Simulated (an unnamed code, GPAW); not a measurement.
# Optical response of a layer of TiI2 (model structure), part 2 of 2

Aim: how much light one layer of TiI2 (model structure) absorbs, and at which energies. The structure is a model built here, which may or may not match a known phase. The cell is first relaxed with the unnamed code.

GPAW 26.7.0; DFT, PBE, plane-wave PAW (GPAW data sets), scalar-relativistic, RPA, optical limit.

So far: The structure; Relaxation.

## 3. Ground state

The self-consistent density comes first; it also tells whether there is a gap, which decides the occupations and the need for a Drude term.

This step: DFT, PBE, plane-wave PAW (GPAW data sets), scalar-relativistic, ground state (GPAW 26.7.0).

The cell differs from the one that the last finished run ended in (c 30.847 → 19.246 Å).

The input, gs.py:

```python
from ase import Atoms
from ase.dft.bandgap import bandgap
from gpaw import GPAW, PW, FermiDirac

atoms = Atoms(['I', 'I', 'Ti'],
              cell=[[3.847581873239, 0.000000000000, 0.000000000000],
                    [-1.923790936620, 3.332103645366, 0.000000000000],
                    [0.000000000000, 0.000000000000, 19.246000000000]],
              scaled_positions=[[0.000000000000, 0.000000000000, 0.591687585500],
                                [0.666666666667, 0.333333333333, 0.408312414500],
                                [0.333333333333, 0.666666666667, 0.500000000000]],
              pbc=[True, True, False])
atoms.calc = GPAW(mode=PW(500), xc='PBE', kpts={'size': (7, 7, 1), 'gamma': True},
                  occupations=FermiDirac(0.05), maxiter=150, txt='gs.txt')
print('energy (eV)', atoms.get_potential_energy())
print('Fermi level (eV)', atoms.calc.get_fermi_level())
print('valence electrons', atoms.calc.get_number_of_electrons())
print('gap (eV)', bandgap(atoms.calc, output=None)[0])
print('direct gap (eV)', bandgap(atoms.calc, direct=True, output=None)[0])
atoms.calc.write('gs.gpw')
```

On the command line:

```sh
> OMP_NUM_THREADS=1 python gs.py
```

Numbers of over 12 decimals in the logs are rounded to 6 here.

Output:

```text
__  _  _
 | _ |_)|_||  |
 |__||  | ||/\| - 26.7.0

Versions:
  Python: 3.12.14
  ASE:    3.29.0
  Numpy:  2.5.5
  Scipy:  1.18.1
  Libxc:  7.0.0

Input parameters:
  mode=PW(ecut=500.0),
  kpts=MonkhorstPack(size=(7, 7, 1), gamma=True),
  maxiter=150,
  occupations=Occupations(name='fermi-dirac', width=0.05, fixmagmom=False),
  xc=XC(name='PBE')

Diagonalizing LCAO Hamiltonian
Converting LCAO to pw mode

       I
         Ti

             I

Atoms  # Å, Bohr magnetons
|   | symbol |         x |        y |         z |    initial magnetic moments |
| 0 |      I |  0.000000 | 0.000000 | 11.387619 | ( 0.0000,  0.0000,  0.0000) |
| 1 |      I |  1.923791 | 1.110701 |  7.858381 | ( 0.0000,  0.0000,  0.0000) |
| 2 |     Ti | -0.000000 | 2.221402 |  9.623000 | ( 0.0000,  0.0000,  0.0000) |

Unit cell  # Å
| periodic |         x |        y |         z |   lengths |     angles |
|      yes |  3.847582 | 0.000000 |  0.000000 |  3.847582 |  90.000000 |
|      yes | -1.923791 | 3.332104 |  0.000000 |  3.847582 |  90.000000 |
|       no |  0.000000 | 0.000000 | 19.246000 | 19.246000 | 120.000000 |

Number of symmetries: 6
Symmetry operations  # r_c * U_cc + t_c -> r_c
|   | kind |            matrix            |
| 0 |  σ   |  1, 1, 0,  0,-1, 0,  0, 0, 1 |
| 1 |  E   |  1, 0, 0,  0, 1, 0,  0, 0, 1 |
| 2 |  C3  |  0, 1, 0, -1,-1, 0,  0, 0, 1 |
| 3 |  σ   |  0,-1, 0, -1, 0, 0,  0, 0, 1 |
| 4 |  σ   | -1, 0, 0,  1, 1, 0,  0, 0, 1 |
| 5 |  C3  | -1,-1, 0,  1, 0, 0,  0, 0, 1 |

BZ-sampling:
  Number of BZ points: 49
  Number of IBZ points: 8

  Monkhorst-Pack size: [7, 7, 1]
  Monkhorst-Pack shift: [0, 0, 0]

K-points  # in reciprocal-cell coordinates
|   |                                coordinates |     weight |
| 0 | (  0.00000000,   0.00000000,   0.00000000) | 0.02040816 |
| 1 | (  0.14285714,   0.00000000,   0.00000000) | 0.12244898 |
| 2 | (  0.28571429,  -0.14285714,   0.00000000) | 0.12244898 |
| 3 | (  0.28571429,   0.00000000,   0.00000000) | 0.12244898 |
| 4 | (  0.42857143,  -0.14285714,   0.00000000) | 0.24489796 |
| 5 | (  0.42857143,   0.00000000,   0.00000000) | 0.12244898 |
| 6 | (  0.42857143,   0.28571429,   0.00000000) | 0.12244898 |
| 7 | (  0.42857143,   0.42857143,   0.00000000) | 0.12244898 |

Plane wave coefficients: 6291
Cutoff: 500.0 eV

Spin-components: 1 (collinear spins)
Bands:           20
Projectors:      16
Spin-degeneracy: 2
Datatype:        complex128

Parallelization:
  kpt:    1
  domain: 1
  band:   1

Density:
  Valence electrons: 26.0
  Components: 1
  Grid points: [ 20  20 100]
  Charge: 0.0  # |e|

Potential:
  Grid points: [ 20  20 100]

species:
  I:
    name:    Iodine
    id:
    Z:       53.0
    valence: 7
    core:    46
    charge:  0.0  # [|e|]
    compensation charges:
      type: gauss
      rc: 0.37  # [Å]
      lmax: 2
    cutoffs:
      filter: 2.06  # [Å]
      core: 2.90  # [Å]
    projectors
    | kind |    occ | energy [eV] | rcut [Å] |
    |   5s |  2.000 |     -17.382 |    1.164 |
    |   5p |  5.000 |      -7.088 |    1.164 |
    |    s |        |       9.829 |    1.164 |
    |    p |        |      20.123 |    1.164 |
    |    d |        |       0.000 |    1.164 |

    Using partial waves for I as LCAO basis

  Ti:
    name:    Titanium
    id:
    Z:       22.0
    valence: 12
    core:    10
    charge:  0.0  # [|e|]
    compensation charges:
      type: gauss
      rc: 0.38  # [Å]
      lmax: 2
    cutoffs:
      filter: 2.23  # [Å]
      core: 1.02  # [Å]
    projectors
    | kind |    occ | energy [eV] | rcut [Å] |
    |   3s |  2.000 |     -62.623 |    1.270 |
    |   4s |  2.000 |      -4.466 |    1.270 |
    |   3p |  6.000 |     -38.862 |    1.058 |
    |   4p |  0.000 |      -1.466 |    1.058 |
    |   3d |  2.000 |      -4.258 |    1.058 |
    |    d |        |      22.953 |    1.058 |

    Using partial waves for Ti as LCAO basis

Reference energy: -410305.605614  # eV

eigensolver:
  PPCG
  Converge bands: occupied
  niter=2

density mixing:
  MSR1-Mixer
  Pratt-step length: 0.05
  Maximum mixing coefficient: 0.75
  Old densities: 10
  SVD Regularization: 0.005
  Good broyden scale: 1.0
  Trust region scale: 1.0
  Backstep threshold: 4.0
  History deletion threshold: 6.0
  Fourier metric: weight=20.0, sigma=0.015

occupation numbers:
  Fermi-Dirac:
    width: 0.0500  # eV

poisson solver:
  ecut: 4000.0  # eV

xc functional:
  name: PBE with 2 nearest neighbor stencil

convergence criteria:
- Maximum [total energy] change in last 3 cyles: 0.0005 eV / valence electron
- Maximum integral of absolute [dens]ity change: 0.0001 electrons / valence electron
- Maximum integral of absolute [eigenst]ate change: 4e-08 eV^2 / valence electron
maximum number of iterations: 150

SCF iterations
|iter     |      energy | eigst |  dens |
|iter:   1||  -11.703399 | +0.06 |       |
|iter:   2||  -11.585231 | -1.62 | -1.24 |
|iter:   3||  -11.453763 | -1.73 | -1.34 |
|iter:   4||  -11.446190 | -2.87 | -1.62 |
|iter:   5||  -11.449031c| -3.16 | -1.89 |
|iter:   6||  -11.449606c| -3.89 | -2.44 |
|iter:   7||  -11.449679c| -4.33 | -3.00 |
|iter:   8||  -11.449686c| -4.96 | -3.54 |
|iter:   9||  -11.449687c| -5.39 | -4.25c|
|iter:  10||  -11.449686c| -5.89 | -4.36c|
|iter:  11||  -11.449686c| -6.27 | -4.84c|
|iter:  12||  -11.449686c| -6.78 | -5.53c|
|iter:  13||  -11.449686c| -7.15 | -6.00c|
|iter:  14||  -11.449686c| -7.50c| -6.35c|

Converged in 14 steps
Energy contributions relative to reference atoms: (reference = -410305.605614)

Energy contributions:
  Kinetic:          17.553603
  Coulomb:         -15.800301
  Zero:             -0.162392
  External:          0.000000
  Xc:              -13.030954
  Entropy:          -0.019286
  Spinorbit:         0.000000
  ----------------------------
  Free energy:     -11.459329
  Extrapolated:    -11.449686

dipole moment: (-8.664693, -16.740793, 0.000170)  # |e|*Ang

Fermi level: 0.239
Eigenvalues  # (at kpt = [0.000, 0.000, 0.000])
| band index |      eig [eV] | occ [0-2] |
|          0 |       -57.500 |     2.000 |
|        ... |               |           |
|          7 |        -3.625 |     2.000 |
|          8 |        -3.095 |     2.000 |
|          9 |        -3.095 |     2.000 |
|         10 |        -1.879 |     2.000 |
|         11 |        -1.879 |     2.000 |
|         12 |         0.032 |     1.969 |
|         13 |         0.115 |     1.847 |
|         14 |         0.115 |     1.847 |
|         15 |         1.660 |     0.000 |
|         16 |         1.661 |     0.000 |
|         17 |         2.653 |     0.000 |
|         18 |         3.357 |     0.000 |
|         19 |         3.783 |     0.000 |

No gap
No difference between direct/indirect transitions
vacuum-level: 3.759  # V

--- standard output ---
energy (eV) -11.449686
Fermi level (eV) 0.239202
valence electrons 26.0
gap (eV) 0.0
direct gap (eV) 0.0
```

Read-outs, printed or worked out from the files:

* energy: -11.45 eV
* Fermi energy: 0.2392 eV
* electrons: 26

There are states at the Fermi level within the smearing, so the occupations stay smeared and the carriers get a Drude term.

## 4. Bands for the response

At the fixed density, many empty bands are solved on the mesh of the response, since the spectrum sums over them.

This step: DFT, PBE, plane-wave PAW (GPAW data sets), scalar-relativistic, bands at fixed density (GPAW 26.7.0).

The input, nscf.py:

```python
from ase.dft.bandgap import bandgap
from gpaw import GPAW, FermiDirac

calc = GPAW('gs.gpw').fixed_density(kpts={'size': (17, 17, 1), 'gamma': True}, nbands=59, convergence={'bands': 53},
                                    occupations=FermiDirac(0.05), txt='nscf.txt')
print('gap (eV)', bandgap(calc, output=None)[0])
print('direct gap (eV)', bandgap(calc, direct=True, output=None)[0])
print('top band over the Fermi level (eV)', min(calc.get_eigenvalues(kpt=k)[52] for k in range(len(calc.get_ibz_k_points()))) - calc.get_fermi_level())
calc.write('full.gpw', mode='all')
```

On the command line:

```sh
> OMP_NUM_THREADS=1 python nscf.py
```

Output:

```text
Diagonalizing LCAO Hamiltonian
Converting LCAO to pw mode
convergence criteria:
- Maximum integral of absolute [eigenst]ate change: 4e-08 eV^2 / valence electron
maximum number of iterations: 150

SCF iterations
|iter     |      energy | eigst |  dens |
|iter:   1||             | +3.53 |       |
|iter:   2||             | +2.12 |       |
|iter:   3||             | +1.18 |       |
|iter:   4||             | -0.02 |       |
|iter:   5||             | -1.01 |       |
|iter:   6||             | -1.97 |       |
|iter:   7||             | -2.77 |       |
|iter:   8||             | -3.62 |       |
|iter:   9||             | -4.34 |       |
|iter:  10||             | -5.10 |       |
|iter:  11||             | -5.77 |       |
|iter:  12||             | -6.41 |       |
|iter:  13||             | -6.86 |       |
|iter:  14||             | -7.28 |       |
|iter:  15||             | -7.65c|       |
SCF steps: 15
  __  _  _
 | _ |_)|_||  |
 |__||  | ||/\| - 26.7.0

Versions:
  Python: 3.12.14
  ASE:    3.29.0
  Numpy:  2.5.5
  Scipy:  1.18.1
  Libxc:  7.0.0

Input parameters:
  mode=PW(ecut=500.0),
  convergence={'bands': 53},
  gpts=array([ 20,  20, 100]),
  kpts=MonkhorstPack(size=(17, 17, 1), gamma=True),
  maxiter=150,
  nbands=59,
  occupations=Occupations(name='fermi-dirac', width=0.05, fixmagmom=False),
  parallel={},
  xc=XC(name='PBE')

--- standard output ---
gap (eV) 0.0
direct gap (eV) 0.0
top band over the Fermi level (eV) 15.447290
```

## 5. Dielectric function, RPA

Local fields let the induced charge screen the field inside the cell, which as a rule lowers ε, most along directions where the density is uneven.

This step: DFT, PBE, plane-wave PAW (GPAW data sets), scalar-relativistic, RPA, optical limit (GPAW 26.7.0).

The input, df.py:

```python
from gpaw.response.df import DielectricFunction

df = DielectricFunction('full.gpw', frequencies={'type': 'nonlinear', 'domega0': 0.03, 'omega2': 8},
                        ecut=60,
                        eta=0.2,
                        nbands=53,
                        truncation='2D',
                        rate=0.1,
                        txt='df.txt')
for direction in ['x', 'z']:
    df.get_polarizability(xc='RPA', direction=direction, filename=f'df_{direction}.csv')
```

On the command line:

```sh
> OMP_NUM_THREADS=1 python df.py
```

Output:

```text
Using integrator: PointIntegrator
NonLinearFrequencyDescriptor(from 0.000 to 75.033 eV, 513 points)
Nonperiodic BCs:  [False False  True]
Using integrator: PointIntegrator
NonLinearFrequencyDescriptor(from 0.000 to 75.033 eV, 513 points)
Nonperiodic BCs:  [False False  True]
Using integrator: PointIntegrator

Calculating chi0 body with:
    Ground state adapter containing:
    Number of spins: 1
    Number of kpoints: 289
    Number of irreducible kpoints: 33
    Number of completely occupied states: 12
    Number of partially occupied states: 15

    Linear response parametrization:
    q_c: [0.0, 0.0, 0.0]
    Number of frequency points: 513
    Planewave cutoff: 60.0
    Number of bands: 53
    Number of planewaves: 271
    Broadening (eta): 0.2

Integrating chi0 body.

Symmetries of q_c:
    Direct symmetries (Uq -> q): 6
    Indirect symmetries (TUq -> q): 6
In total 12 allowed symmetries.

33 groups of equivalent kpoints. 88.581315% reduction.

Integral kind: spectral function

Calculating chi0 optical extensions with:
    Ground state adapter containing:
    Number of spins: 1
    Number of kpoints: 289
    Number of irreducible kpoints: 33
    Number of completely occupied states: 12
    Number of partially occupied states: 15

    Linear response parametrization:
    Number of frequency points: 513
    Planewave cutoff: 60.0
    Number of bands: 53
    Number of planewaves: 271
    Broadening (eta): 0.2
Integrating chi0 head and wings.

Symmetries of q_c:
    Direct symmetries (Uq -> q): 6
    Indirect symmetries (TUq -> q): 6
In total 12 allowed symmetries.

33 groups of equivalent kpoints. 88.581315% reduction.

Integral kind: spectral function wings

Calculating drude chi0 with:
    Number of frequency points:513
    Plasma frequency decay rate: 0.1 eV

    Ground state adapter containing:
    Number of spins: 1
    Number of kpoints: 289
    Number of irreducible kpoints: 33
    Number of completely occupied states: 12
    Number of partially occupied states: 15

Symmetries of q_c:
    Direct symmetries (Uq -> q): 6
    Indirect symmetries (TUq -> q): 6
In total 12 allowed symmetries.

33 groups of equivalent kpoints. 88.581315% reduction.

Integral kind: intraband
Plasma frequency:
[[2.-0.j 0.-0.j 0.+0.j]
 [0.-0.j 2.-0.j 0.+0.j]
 [0.+0.j 0.+0.j 0.+0.j]]
```

This step gave:

```
strongest absorbance peak : 8.060 eV
peak absorbance           : 12.39 %
```

The absorbance of the free sheet, E ∥ x by photon energy; read off at these points:

```
photon energy (eV)  absorbance of the free sheet, E ∥ x (%)
              0.50                                     5.96
              1.00                                     2.13
              1.50                                     1.45
              2.00                                     1.05
              2.50                                     1.02
              3.00                                     1.11
              3.50                                     2.46
              4.00                                     4.88
              4.50                                     8.24
              4.79                                     9.65
              5.00                                     9.18
              5.50                                     8.18
              6.00                                     7.39
              6.50                                     8.86
              7.00                                     11.2
              7.50                                     11.8
              8.00                                     12.3
              8.09                                     12.4
              8.50                                     10.4
              9.00                                     10.2
              9.50                                     10.3
             10.00                                     9.28
             10.50                                     9.79
             11.00                                     9.41
             11.50                                     8.78
             12.00                                     7.59
             12.50                                     7.14
             13.00                                     6.47
             13.50                                     5.72
             14.00                                     4.85
             14.50                                     4.47
```

Im polarisability per area against photon energy; read off at these points:

```
photon energy (eV)  E ∥ x (Å)  E ∥ z (Å)
              0.50       20.0    0.00112
              1.00       3.43    0.00231
              1.50       1.54    0.00369
              2.00      0.833    0.00339
              2.50      0.646    0.00464
              3.00      0.588     0.0118
              3.50       1.13     0.0356
              4.00       2.02     0.0365
              4.50       3.14     0.0253
              4.75       3.52     0.0218
              5.00       3.18     0.0223
              5.50       2.55     0.0275
              6.00       2.09     0.0403
              6.50       2.36     0.0551
              7.00       2.83     0.0772
              7.15       3.01     0.0758
              7.50       2.82     0.0712
              8.00       2.77     0.0819
              8.50       2.14      0.106
              9.00       1.99      0.125
              9.50       1.91      0.196
             10.00       1.61      0.189
             10.50       1.63      0.180
             11.00       1.49      0.174
             11.50       1.32      0.185
             12.00       1.08      0.193
             12.50      0.968      0.232
             13.00      0.838      0.302
             13.50      0.707      0.323
             14.00      0.573      0.336
             14.40      0.511      0.380
             14.50      0.507      0.377
```

Re polarisability per area against photon energy:

```
photon energy (eV)  E ∥ x (Å)  E ∥ z (Å)
               0.5      -27.3      0.432
               1.0      -6.64      0.434
               1.5      -2.10      0.436
               2.0     -0.144      0.440
               2.5      0.883      0.449
               3.0       1.70      0.463
               3.5       2.65      0.459
               4.0       2.63      0.451
               4.5       2.49      0.450
               5.0      0.898      0.467
               5.5      0.532      0.484
               6.0      0.858      0.496
               6.5      0.762      0.513
               7.0      0.983      0.510
               7.5      0.209      0.515
               8.0     -0.246      0.534
               8.5     -0.613      0.554
               9.0     -0.483      0.583
               9.5     -0.721      0.569
              10.0     -0.664      0.535
              10.5     -0.717      0.531
              11.0     -0.918      0.546
              11.5     -0.878      0.569
              12.0     -0.963      0.598
              12.5     -0.896      0.652
              13.0     -0.951      0.658
              13.5     -0.854      0.598
              14.0     -0.814      0.629
              14.5     -0.694      0.617
```

The most distinct maxima of the Im polarisability per area (E ∥ x) lie at 4.75 and 7.15 eV, the highest at 4.75 eV.

## 6. Results

| Quantity | Value |
| --- | --- |
| strongest absorbance peak | 8.06 eV |
| peak absorbance | 12.4 % |

At this level (PBE, RPA) the TiI2 sheet is metallic or nearly so and absorbs 1.0 % of green light at normal incidence. In the base run the highest peak of the absorbance, the carriers’ rise at the lowest energies apart, is 12.4 % of normally incident light, at 8.06 eV (E ∥ x, up to 15 eV). The carriers' damping of 0.1 eV is typed, not computed; it shapes the response at the lowest energies. The run has no spin polarisation; magnetic order or correlation, untested here, could change the spectrum. Spin-orbit coupling is left out although heavy atoms are present. The sum runs over mesh points, so small or evenly spaced maxima can still be ripples of the mesh. GPAW gives the polarisability directly, with the Coulomb interaction cut off across the sheet. In this version of GPAW the matrix elements of the optical limit are incomplete, which can lower ε − 1 by up to a tenth where first-row anions or d states rule, and shift it by more in d metals. GPAW's carrier term has the form −ωp²/(ω + i·rate)², which damps like twice the rate and fails at low energy, so the curves leave the lowest energies out.

[Machine, clock and banner lines and Python warnings are left out of the logs.]

[Logs are printed without paths, hosts, clocks, repeated set-up lines and the standing remarks that a program may print on its own settings, such as how far it seeks lower states.]

[Hosts, paths, dates, database ids (printed as entryN), source tags and the programs' standing remarks are cut or masked in the printed files.]
